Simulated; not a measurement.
# H2CClF (P2_1): G0W0 levels on several kinds of atomic data

How far do the atomic datasets move the G0W0 levels of H2CClF (P2_1)?

Program: an electronic-structure code. Level of theory: G0W0 on PBE, plane waves, several kinds of atomic data. Results are calculated unless marked as measured.

### Step 1. The structure

The structure is monoclinic, space group P2_1 (No. 4). The conventional cell has a = 5.021 Å, b = 4.148 Å, c = 6.768 Å, α = 90.00°, β = 108.21°, γ = 90.00°. Nearest to H lie 1 C at 1.09 Å. H has 1 C at 1.09 Å nearest. C has 2 H at 1.09 Å and 1 F at 1.38 Å and 1 Cl at 1.79 Å nearest. Nearest to Cl lie 1 C at 1.79 Å. F has 1 C at 1.38 Å nearest. Farther neighbours and most contacts between anions are not listed.

Coordinates:

```cif
data_structure
_symmetry_space_group_name_H-M 'P 1'
_symmetry_Int_Tables_number 1
_cell_length_a 5.0206
_cell_length_b 4.1477
_cell_length_c 6.7676
_cell_angle_alpha 90.000
_cell_angle_beta 108.205
_cell_angle_gamma 90.000
_cell_volume 133.87
loop_
_atom_site_label
_atom_site_type_symbol
_atom_site_fract_x
_atom_site_fract_y
_atom_site_fract_z
_atom_site_occupancy
H1 H 0.28530 0.39148 0.15539 1
H2 H 0.71470 0.89148 0.84461 1
H3 H 0.57077 0.10786 0.27085 1
H4 H 0.42923 0.60786 0.72915 1
C5 C 0.34603 0.14081 0.19431 1
C6 C 0.65397 0.64081 0.80569 1
Cl7 Cl 0.16636 0.00248 0.36828 1
Cl8 Cl 0.83364 0.50248 0.63172 1
F9 F 0.26439 0.95787 0.01487 1
F10 F 0.73561 0.45787 0.98513 1
```

Geometry: measured cell, ions relaxed with PBE. The runs that relaxed it are not among those shown.

### Step 2. PAW set soft_1 data

G0W0 replaces the xc potential by the self-energy, built once from these orbitals. Only a window of levels is corrected, while the sums run over the empty bands that the input names. This step takes PAW set soft_1 files.

This step: G0W0 on PBE, plane waves, PAW; PAW set soft_1.

input.yaml reads:

```yaml
crystal:
  lattice:
    - [5.0206, 0.0, 0.0]
    - [0.0, 4.1477, 0.0]
    - [-2.1143188253, 0.0, 6.4288463713]
  atoms:
    - { symbol: H, position: [0.2852960594, 0.3914791351, 0.1553943381] }
    - { symbol: H, position: [0.7147039406, 0.8914791351, 0.8446056619] }
    - { symbol: H, position: [0.5707653094, 0.1078566959, 0.2708502709] }
    - { symbol: H, position: [0.4292346906, 0.6078566959, 0.7291497291] }
    - { symbol: C, position: [0.3460283809, 0.1408088981, 0.1943138297] }
    - { symbol: C, position: [0.6539716191, 0.6408088981, 0.8056861703] }
    - { symbol: Cl, position: [0.1663619786, 0.0024810456, 0.3682784982] }
    - { symbol: Cl, position: [0.8336380214, 0.5024810456, 0.6317215018] }
    - { symbol: F, position: [0.264389849, 0.9578742253, 0.0148699962] }
    - { symbol: F, position: [0.735610151, 0.4578742253, 0.9851300038] }
kpoints:
  mp_grid: { grid: [2, 2, 2] }
hamiltonian:
  xc: pbe
  pseudopotentials: { kind: paw, paw: { folder: soft_1 } }
scf:
  occupations: { method: fixed }
gw:
  n_empty_bands: 558
  ecut_chi: 150.0
  qp_bands: [v6, c3]
  qp_kpoints: [[0, 0, 0]]
  screening: { model: contour_deformation }
```

Command:

```
> dft run input.yaml --threads 2 --pin off --max-ram 73728MiB --backend cuda --events-out ev --progress --plain --runs-dir out --devices 1 --max-vram 13GiB
```

Numbers of over 12 decimals in the logs are rounded to 6 here.

The log of the run:

```text
GPUs: using 1 of 1 available (devices: 1).
Engine: dft, x86_64-unknown-linux-gnu
Pseudopotentials: kind: paw
Pseudopotential: H, paw, valence charge 1, recommended cutoff 420 eV (normal), soft_1/H.paw
Pseudopotential: C, paw, valence charge 4, recommended cutoff 420 eV (normal), soft_1/C.paw
Pseudopotential: Cl, paw, valence charge 7, recommended cutoff 420 eV (normal), soft_1/Cl.paw
Pseudopotential: F, paw, valence charge 7, recommended cutoff 420 eV (normal), soft_1/F.paw
Functional definition: PBE
  parameter kappa = 0.804
  parameter beta = 0.066725
  exchange = pbe_x(kappa = kappa, mu = beta*pi^2/3)
  correlation = pbe_c(beta = beta)
device memory: the entry about to start is reckoned to put 1.1 GiB on a device that reports 47.1 GiB free (of which the cap on the GPU budget leaves the run 13.0 GiB)
GPU FFT provider: cuFFT
GPU libraries: cuBLAS 13.8.2, cuFFT 12.4.0, cuSOLVER 12.3.4
Crystal: 10 atoms, lattice volume = 133.874 Å³
Basis set: ecut = 420 eV, 2603 PW (Γ)
Bands: 30, of which v1, the nominal top of the filled ones, is band 20 counted from 1 (19 counted from 0)
Symmetry: 2 space group operations
Space group: P21 (ITA 4), of the structure as read, at distance tolerance 5.1e-5 Å
k-points: 8
Non-local potential: H, projectors of the file, l = 0: 2, l = 1: 1
Non-local potential: C, projectors of the file, l = 0: 2, l = 1: 2, l = 2: 1
Non-local potential: Cl, projectors of the file, l = 0: 2, l = 1: 2, l = 2: 1
Non-local potential: F, projectors of the file, l = 0: 2, l = 1: 2, l = 2: 1
PAW form: soft (Blöchl's): semilocal exchange-correlation on the pseudo side does not see the compensation charge
PAW one-centre angular grid: H, 110 points (default); XC on 64 Gauss nodes
PAW one-centre angular grid: C, 110 points (default); XC on 64 Gauss nodes
PAW one-centre angular grid: Cl, 110 points (default); XC on 64 Gauss nodes
PAW one-centre angular grid: F, 110 points (default); XC on 64 Gauss nodes
Initial density: superposition of atomic densities (chi_scale 0.1, normalization cell, long waves kept (reshape's long-wave potential 0.59 eV rms))
Initial wavefunctions: pseudopotential atomic-orbital guess
GPU buffer pool allocated for 51840 grid points (all kernels)
GPU transforms: local potential and band sums: pruned to the plane-wave sphere, on 36×27×45
Functional: x = pbe(κ = 0.804, μ = 0.219515), c = pbe(β = 0.066725)
SCF iter   1: F=—  HF=-4347.516070 eV  |F-HF|=—  |Δ(HF+E_count)|=         —  Δρ=1.23e-1  dr2=1.89e1  ethr=3.10e-3  ⟨swp⟩=5.1  Hψ=1009  notcnv=0  defer=63
preconditioner: auto → Resta (q_TF=auto, 2.231 Å⁻¹)  ε∞=3.0  [insulator: Δε(μ)=4.340 eV  Ē_g=13.532 eV  n_scr=26 (ndim 8)  ℏωp=19.3 eV  f_vac=0.036  ε∞_Penn≈3.0]
SCF iter   2: F=—  HF=-4342.652569 eV  |F-HF|=—  |Δ(HF+E_count)|=    4.86e0  Δρ=6.18e-2  dr2=2.83e0  ethr=3.10e-3  ⟨swp⟩=3.0  Hψ=536  notcnv=0  defer=63
SCF iter   3: F=—  HF=-4341.814436 eV  |F-HF|=—  |Δ(HF+E_count)|=   8.38e-1  Δρ=2.24e-2  dr2=6.16e-1  ethr=3.10e-3  ⟨swp⟩=2.0  Hψ=483  notcnv=0  defer=50
SCF iter   4: F=—  HF=-4341.596073 eV  |F-HF|=—  |Δ(HF+E_count)|=   2.18e-1  Δρ=3.81e-3  dr2=1.85e-2  ethr=1.54e-3  ⟨swp⟩=2.5  Hψ=405  notcnv=0  defer=64
SCF iter   5: F=—  HF=-4341.600471 eV  |F-HF|=—  |Δ(HF+E_count)|=   4.40e-3  Δρ=1.47e-3  dr2=2.73e-3  ethr=4.63e-5  ⟨swp⟩=2.4  Hψ=380  notcnv=0  defer=64
SCF iter   6: F=—  HF=-4341.601954 eV  |F-HF|=—  |Δ(HF+E_count)|=   1.48e-3  Δρ=3.67e-4  dr2=1.85e-4  ethr=6.83e-6  ⟨swp⟩=2.6  Hψ=349  notcnv=0  defer=64
SCF iter   7: F=—  HF=-4341.602016 eV  |F-HF|=—  |Δ(HF+E_count)|=   6.21e-5  Δρ=8.11e-5  dr2=8.15e-6  ethr=4.62e-7  ⟨swp⟩=2.5  Hψ=344  notcnv=0  defer=64
SCF iter   8: F=—  HF=-4341.602030 eV  |F-HF|=—  |Δ(HF+E_count)|=   1.38e-5  Δρ=1.58e-5  dr2=3.77e-7  ethr=2.04e-8  ⟨swp⟩=2.0  Hψ=354  notcnv=0  defer=52
SCF iter   9: F=-4341.602031 eV  HF=-4341.602030 eV  |F-HF|=2.30e-8  |Δ(HF+E_count)|=   6.45e-7  Δρ=3.01e-6  dr2=1.42e-8  ethr=2.50e-10  ⟨swp⟩=12.9  Hψ=1397  notcnv=0
SCF 1 converged in 9 iterations: F = -4341.602031 eV  dr2 = 1.42e-8
[...]
device memory: the entry about to start is reckoned to put 1.4 GiB on a device that reports 47.1 GiB free (of which the cap on the GPU budget leaves the run 13.0 GiB)
NSCF: frozen V_eff on 8 k-points
[...]
device memory: the entry about to start is reckoned to put 3.6 GiB on a device that reports 47.2 GiB free (of which the cap on the GPU budget leaves the run 13.0 GiB)
NSCF: frozen V_eff on 8 k-points
G₀W₀ screening: q 1/8
[... further progress lines ...]
device memory: the entry about to start is reckoned to put 0.4 GiB on a device that reports 47.0 GiB free (of which the cap on the GPU budget leaves the run 13.0 GiB)
NSCF: frozen V_eff on 1 k-points
device memory: the entry about to start is reckoned to put 0.5 GiB on a device that reports 47.0 GiB free (of which the cap on the GPU budget leaves the run 13.0 GiB)
NSCF: frozen V_eff on 1 k-points
SCF converged after 9 iterations
Free energy (F): -4341.602031 eV
Harris-Foulkes:  -4341.602030 eV  (|F-HF|=2.30e-8)
Internal energy: -4341.602031 eV  (E = F + TS)
E sigma→0 (E₀):  -4341.602031 eV
Fermi energy:    -0.640337 eV
--- Per-component energies (eV) ---
  E_band       = -302.491614
  E_kinetic    = 926.915818
  E_local      = -2731.538767  (includes V_loc(G=0)·N_el)
  E_nonlocal   = 286.054427
  E_hartree    = 986.888562
  E_xc         = -495.786323
  E_vxc        = -588.395016  (∫ρ·V_xc dr)
  E_paw        = -1929.954802  (= ΣΔE_a)
  E_vpaw       = -169.303313  (= ΣTr[D̂ρ^β])
  E_aug_tail   = -0.002854  (compensation charges beyond the density's cutoff)
  E_ewald      = -1384.178092
  E_smearing   = -0.000000  (= −TS)
  E_closure    = 0.000000  (closes the sum)
  Σ components = -4341.602031   (vs F -4341.602031, Δ=0.00e0)
--- Band table (eV; the first three rows and the last of 8) ---
  k-point 0: bands = [... 16 lower, -1.4022, -1.3762, -1.3556, -0.8882, 5.7093, 5.9487, 6.4458, 7.5745, ... 6 higher]
  k-point 1: bands = [... 16 lower, -1.5423, -1.2635, -1.2489, -0.9200, 5.7805, 5.8070, 6.6992, 7.0118, ... 6 higher]
  k-point 2: bands = [... 16 lower, -1.4568, -1.4568, -0.9693, -0.9693, 5.7940, 5.7940, 7.3133, 7.3133, ... 6 higher]
  k-point 7: bands = [... 16 lower, -1.4111, -1.4111, -0.6462, -0.6462, 5.8894, 5.8894, 7.1799, 7.1799, ... 6 higher]
--- G₀W₀: contour deformation, 6 samples at zero and on the imaginary axis and 1 off it, 8 q-points, 558 empty bands' worth ---
  eigenvalues of the whole cell's RPA ε∞ on this k-mesh (on a slab, of 1 + 4πα/V) = 2.0111, 2.0305, 2.3589; static W/v taken at q = 0 is 0.473516
    ik  band        ε_KS         Σx   Σc(E_QP)       V_xc       Z   E_QP_lin       E_QP  E_QP is
     0    15     -2.6282   -27.4368     4.6055   -20.3953  0.7955    -5.1404    -5.0643  root
     0    16     -2.5578   -27.4020     4.2785   -20.7933  0.7995    -4.9505    -4.8879  root
     0    17     -1.4022   -21.4781     2.5917   -16.5976  0.8113    -3.7476    -3.6910  root
     0    18     -1.3762   -21.8463     2.6724   -16.9210  0.8088    -3.6846    -3.6292  root
     0    19     -1.3556   -20.8998     2.5576   -16.0138  0.8100    -3.7462    -3.6840  root
     0    20     -0.8882   -21.2600     2.4323   -16.5462  0.8133    -3.2235    -3.1696  root
     0    21      5.7093    -8.7240    -3.8633   -14.4247  0.8342     7.5733     7.5468  root
     0    22      5.9487    -8.8460    -3.9721   -14.6993  0.8311     7.8593     7.8299  root
     0    23      6.4458    -5.9813    -3.4936   -10.7073  0.8577     7.6887     7.6781  root
```

Run time: 8.6 s. Hardware: 1 × NVIDIA H100 80GB HBM3 (shared by 6 runs) with 2 threads of AMD EPYC 7R13 (Zen 3), shared host; peak memory 1.4 GiB.

The column dr2 measures how far the density is from self-consistency, as an energy; F and HF (Harris–Foulkes) agree once it is small.

Numbers from this step:

| Item | Value |
| --- | --- |
| bands summed | 578 |
| RPA ε∞ on this mesh (eigenvalues) | 2.011, 2.031, 2.359 |
| plane waves in the screening matrix | 551 |
| q-points in the mesh | 8 |
| least direct G0W0 gap on the computed points | 10.72 eV |

### Step 3. Hard PAW data

This step: G0W0 on PBE, plane waves, PAW.

Edit input.yaml of step 2 so:

```diff
@@ -20,3 +20,3 @@
   xc: pbe
-  pseudopotentials: { kind: paw, paw: { folder: soft_1 } }
+  pseudopotentials: { kind: paw, source: dft }
 scf:
```

The log of the run:

```text
GPUs: using 1 of 1 available (devices: 1).
[...]
GPU FFT provider: cuFFT
GPU libraries: cuBLAS 13.8.2, cuFFT 12.4.0, cuSOLVER 12.3.4
Crystal: 10 atoms, lattice volume = 133.874 Å³
Basis set: ecut = 1050 eV, 10329 PW (Γ)
Bands: 30, of which v1, the nominal top of the filled ones, is band 20 counted from 1 (19 counted from 0)
[... 1 set-up line left out ...]
[...]
k-points: 8
[...]
GPU buffer pool allocated for 174960 grid points (all kernels)
[...]
SCF iter   1: F=—  HF=-4347.007070 eV  |F-HF|=—  |Δ(HF+E_count)|=         —  Δρ=1.23e-1  dr2=1.78e1  ethr=3.10e-3  ⟨swp⟩=5.2  Hψ=1198  notcnv=0  defer=53
[...]
SCF iter   9: F=-4341.324405 eV  HF=-4341.324405 eV  |F-HF|=1.79e-8  |Δ(HF+E_count)|=   8.76e-7  Δρ=6.21e-6  dr2=5.27e-8  ethr=2.50e-10  ⟨swp⟩=15.5  Hψ=1609  notcnv=0
SCF 1 converged in 9 iterations: F = -4341.324405 eV  dr2 = 5.27e-8
[...]
NSCF: frozen V_eff on 8 k-points
[...]
G₀W₀ screening: q 1/8
[... further progress lines ...]
[...]
SCF converged after 9 iterations
Free energy (F): -4341.324405 eV
[...]
Internal energy: -4341.324405 eV  (E = F + TS)
E sigma→0 (E₀):  -4341.324405 eV
Fermi energy:    -0.620365 eV
[...]
--- Band table (eV; the first three rows and the last of 8) ---
  k-point 0: bands = [... 16 lower, -1.3818, -1.3561, -1.3354, -0.8679, 5.7323, 5.9744, 6.4667, 7.6010, ... 6 higher]
  k-point 1: bands = [... 16 lower, -1.5218, -1.2438, -1.2288, -0.8996, 5.8061, 5.8279, 6.7229, 7.0377, ... 6 higher]
  k-point 2: bands = [... 16 lower, -1.4366, -1.4366, -0.9494, -0.9494, 5.8186, 5.8186, 7.3372, 7.3372, ... 6 higher]
  k-point 7: bands = [... 16 lower, -1.3910, -1.3910, -0.6262, -0.6262, 5.9146, 5.9146, 7.2034, 7.2034, ... 6 higher]
[...]
0    15     -2.6099   -27.4246     4.5795   -20.3824  0.7955    -5.1506    -5.0727  root
     0    16     -2.5402   -27.3899     4.2528   -20.7801  0.7995    -4.9613    -4.8972  root
     0    17     -1.3818   -21.4732     2.5904   -16.5930  0.8115    -3.7282    -3.6715  root
     0    18     -1.3561   -21.8277     2.6695   -16.9034  0.8090    -3.6665    -3.6109  root
     0    19     -1.3354   -20.9121     2.5614   -16.0248  0.8102    -3.7233    -3.6613  root
     0    20     -0.8679   -21.2566     2.4340   -16.5434  0.8135    -3.2008    -3.1471  root
     0    21      5.7323    -8.6957    -3.8667   -14.3924  0.8344     7.5886     7.5623  root
     0    22      5.9744    -8.8231    -3.9760   -14.6751  0.8312     7.8795     7.8503  root
     0    23      6.4667    -5.9657    -3.4964   -10.6942  0.8578     7.7094     7.6988  root
```

Elapsed: 14 s, on 1 × NVIDIA H100 80GB HBM3 (shared by 6 runs) with 2 threads; peak memory 2.2 GiB.

Numbers from this step:

```yaml
bands_summed: 578
rpa_eps_infinity_on_this_mesh_eigenvalues: 2.011, 2.030, 2.358
plane_waves_in_the_screening_matrix: 551
q_points_in_the_mesh: 8
least_direct_g0w0_gap_on_the_computed_points: 10.71 eV
```

### Step 4. Norm-conserving data

This step: G0W0 on PBE, plane waves, norm-conserving pseudopotentials.

Edit input.yaml of step 3 so:

```diff
@@ -20,3 +20,3 @@
   xc: pbe
-  pseudopotentials: { kind: paw, source: dft }
+  pseudopotentials: { kind: nc }
 scf:
```

The log of the run:

```text
GPUs: using 1 of 1 available (devices: 1).
[...]
GPU FFT provider: cuFFT
GPU libraries: cuBLAS 13.8.2, cuFFT 12.4.0, cuSOLVER 12.3.4
Crystal: 10 atoms, lattice volume = 133.874 Å³
Basis set: ecut = 1320 eV, 14585 PW (Γ)
Bands: 30, of which v1, the nominal top of the filled ones, is band 20 counted from 1 (19 counted from 0)
[... 1 set-up line left out ...]
[...]
k-points: 8
[...]
0    18     -1.3679   -21.9056     2.6809   -16.9738  0.8087    -3.6742    -3.6189  root
     0    19     -1.3470   -20.8559     2.5520   -15.9754  0.8102    -3.7378    -3.6755  root
     0    20     -0.8798   -21.2601     2.4335   -16.5462  0.8134    -3.2141    -3.1602  root
     0    21      5.7182    -8.7433    -3.8750   -14.4530  0.8339     7.5794     7.5529  root
     0    22      5.9450    -8.8570    -3.9768   -14.7090  0.8311     7.8494     7.8202  root
     0    23      6.4597    -5.9712    -3.4996   -10.7050  0.8577     7.7045     7.6939  root
[key lines of the parts left out:]
SCF converged after 9 iterations
Free energy (F): -2651.625884 eV
Fermi energy:    -0.630011 eV
```

Run time: 14 s. Hardware: 1 × NVIDIA H100 80GB HBM3 (shared by 6 runs) with 2 threads; peak memory 2.5 GiB.

Numbers from this step:

- bands summed: 578
- RPA ε∞ on this mesh (eigenvalues): 2.011, 2.031, 2.360
- plane waves in the screening matrix: 551
- least direct G0W0 gap on the computed points: 10.71 eV

### Step 5. All-electron data

This step: G0W0 on PBE, plane waves, all-electron datasets made for the crystal.

Edit input.yaml of step 4 so:

```diff
@@ -20,3 +20,3 @@
   xc: pbe
-  pseudopotentials: { kind: nc }
+  pseudopotentials: { kind: all_electron }
 scf:
```

The log of the run:

```text
GPUs: using 1 of 1 available (devices: 1).
[...]
GPU FFT provider: cuFFT
GPU libraries: cuBLAS 13.8.2, cuFFT 12.4.0, cuSOLVER 12.3.4
Crystal: 10 atoms, lattice volume = 133.874 Å³
Basis set: ecut = 2700 eV, 42679 PW (Γ), exchange–correlation on 180×144×240 points (8 copies of the dense FFT grid, shifted against one another)
Bands: 44, of which v1, the nominal top of the filled ones, is band 34 counted from 1 (33 counted from 0)
[...]
0    32     -0.9584   -21.8114     2.6462   -16.8913  0.8097    -3.2891    -3.2323  root
     0    33     -0.9384   -20.9343     2.5435   -16.0472  0.8107    -3.3453    -3.2821  root
     0    34     -0.4710   -21.2578     2.4121   -16.5473  0.8141    -2.8243    -2.7694  root
     0    35      6.1319    -8.6821    -3.8784   -14.3762  0.8349     7.9734     7.9476  root
     0    36      6.3757    -8.8156    -3.9901   -14.6677  0.8317     8.2664     8.2377  root
     0    37      6.8643    -5.9663    -3.5031   -10.6941  0.8581     8.0994     8.0889  root
[key lines of the parts left out:]
SCF converged after 10 iterations
Free energy (F): -32691.369867 eV
Fermi energy:    -0.223702 eV
```

Wall time 40 s (1 × NVIDIA H100 80GB HBM3 (shared by 6 runs) with 2 threads); peak memory 5.6 GiB.

This step gave:

```yaml
bands_summed: 592
rpa_eps_infinity_on_this_mesh_eigenvalues: 2.011, 2.031, 2.358
plane_waves_in_the_screening_matrix: 551
least_direct_g0w0_gap_on_the_computed_points: 10.72 eV
```

### Step 6. The levels at Γ

PBE levels at Γ, in eV from the top filled level at Γ, which need not be the valence top:

```
band  PAW set soft_1  hard PAW  norm-conserving  all-electron
  v6          -1.740    -1.742           -1.723        -1.740
  v5          -1.670    -1.672           -1.658        -1.670
  v4          -0.514    -0.514           -0.515        -0.513
  v3          -0.488    -0.488           -0.488        -0.487
  v2          -0.467    -0.467           -0.467        -0.467
  v1           0.000     0.000            0.000         0.000
  c1           6.598     6.600            6.598         6.603
  c2           6.837     6.842            6.825         6.847
  c3           7.334     7.335            7.340         7.335
```

G0W0 levels at Γ, in eV from the top filled level at Γ, which need not be the valence top:

```
band  PAW set soft_1  hard PAW  norm-conserving  all-electron
  v6          -1.895    -1.926           -1.894        -1.906
  v5          -1.718    -1.750           -1.729        -1.731
  v4          -0.521    -0.524           -0.524        -0.522
  v3          -0.460    -0.464           -0.459        -0.463
  v2          -0.514    -0.514           -0.515        -0.513
  v1           0.000     0.000            0.000         0.000
  c1          10.716    10.709           10.713        10.717
  c2          11.000    10.997           10.980        11.007
  c3          10.848    10.846           10.854        10.858
```

Times are wall times on 1 × NVIDIA H100 80GB HBM3 (shared by 6 runs) with 2 threads of AMD EPYC 7R13 (Zen 3), shared host, good to a factor of about two.

```
           data  cutoff (eV)  plane waves  electrons   time  host memory (GiB)
 PAW set soft_1          420         2603       40.0  8.6 s                1.4
       hard PAW         1050        10329       40.0   14 s                2.2
norm-conserving         1320        14585       40.0   14 s                2.5
   all-electron         2700        42679       68.0   40 s                5.6
```

### Step 7. Outcome

| Quantity | Value |
| --- | --- |
| PAW set soft_1 | direct gap at Γ 10.72 eV (start 6.60 eV) |
| hard PAW | direct gap at Γ 10.71 eV (start 6.60 eV) |
| norm-conserving | direct gap at Γ 10.71 eV (start 6.60 eV) |
| all-electron | direct gap at Γ 10.72 eV (start 6.60 eV) |
| settings | 2×2×2 mesh, 558 empty bands, screening to 150 eV |

What this shows: Against the all-electron run, the direct G0W0 gap at Γ differs by −0.001 eV (PAW set soft_1), −0.01 eV (hard PAW) and −0.004 eV (norm-conserving), and the starting gap by −0.01, −0.003 and −0.005 eV. The largest difference in any level is −0.03 eV, for c2 on norm-conserving data. All runs share mesh, empty bands and screening cutoff, which are modest; harder data converge more slowly in bands, so part of the differences is basis error.

[Paths, hosts, dates, memory and timing lines, banners, echoed tables and standing remarks are left out of the program output.]

[Logs are printed without paths, hosts, clocks, repeated set-up lines and the standing remarks that a program may print on its own settings, such as how far it seeks lower states.]

[Runs of the session that timed out or met a known fault of the program may be left out.]

[Cells called generated may have been cut or substituted from an entry of the Crystallography Open Database or the Materials Project.]

[Hosts, paths, dates, database ids (printed as entryN), source tags and the programs' standing remarks are cut or masked in the printed files.]
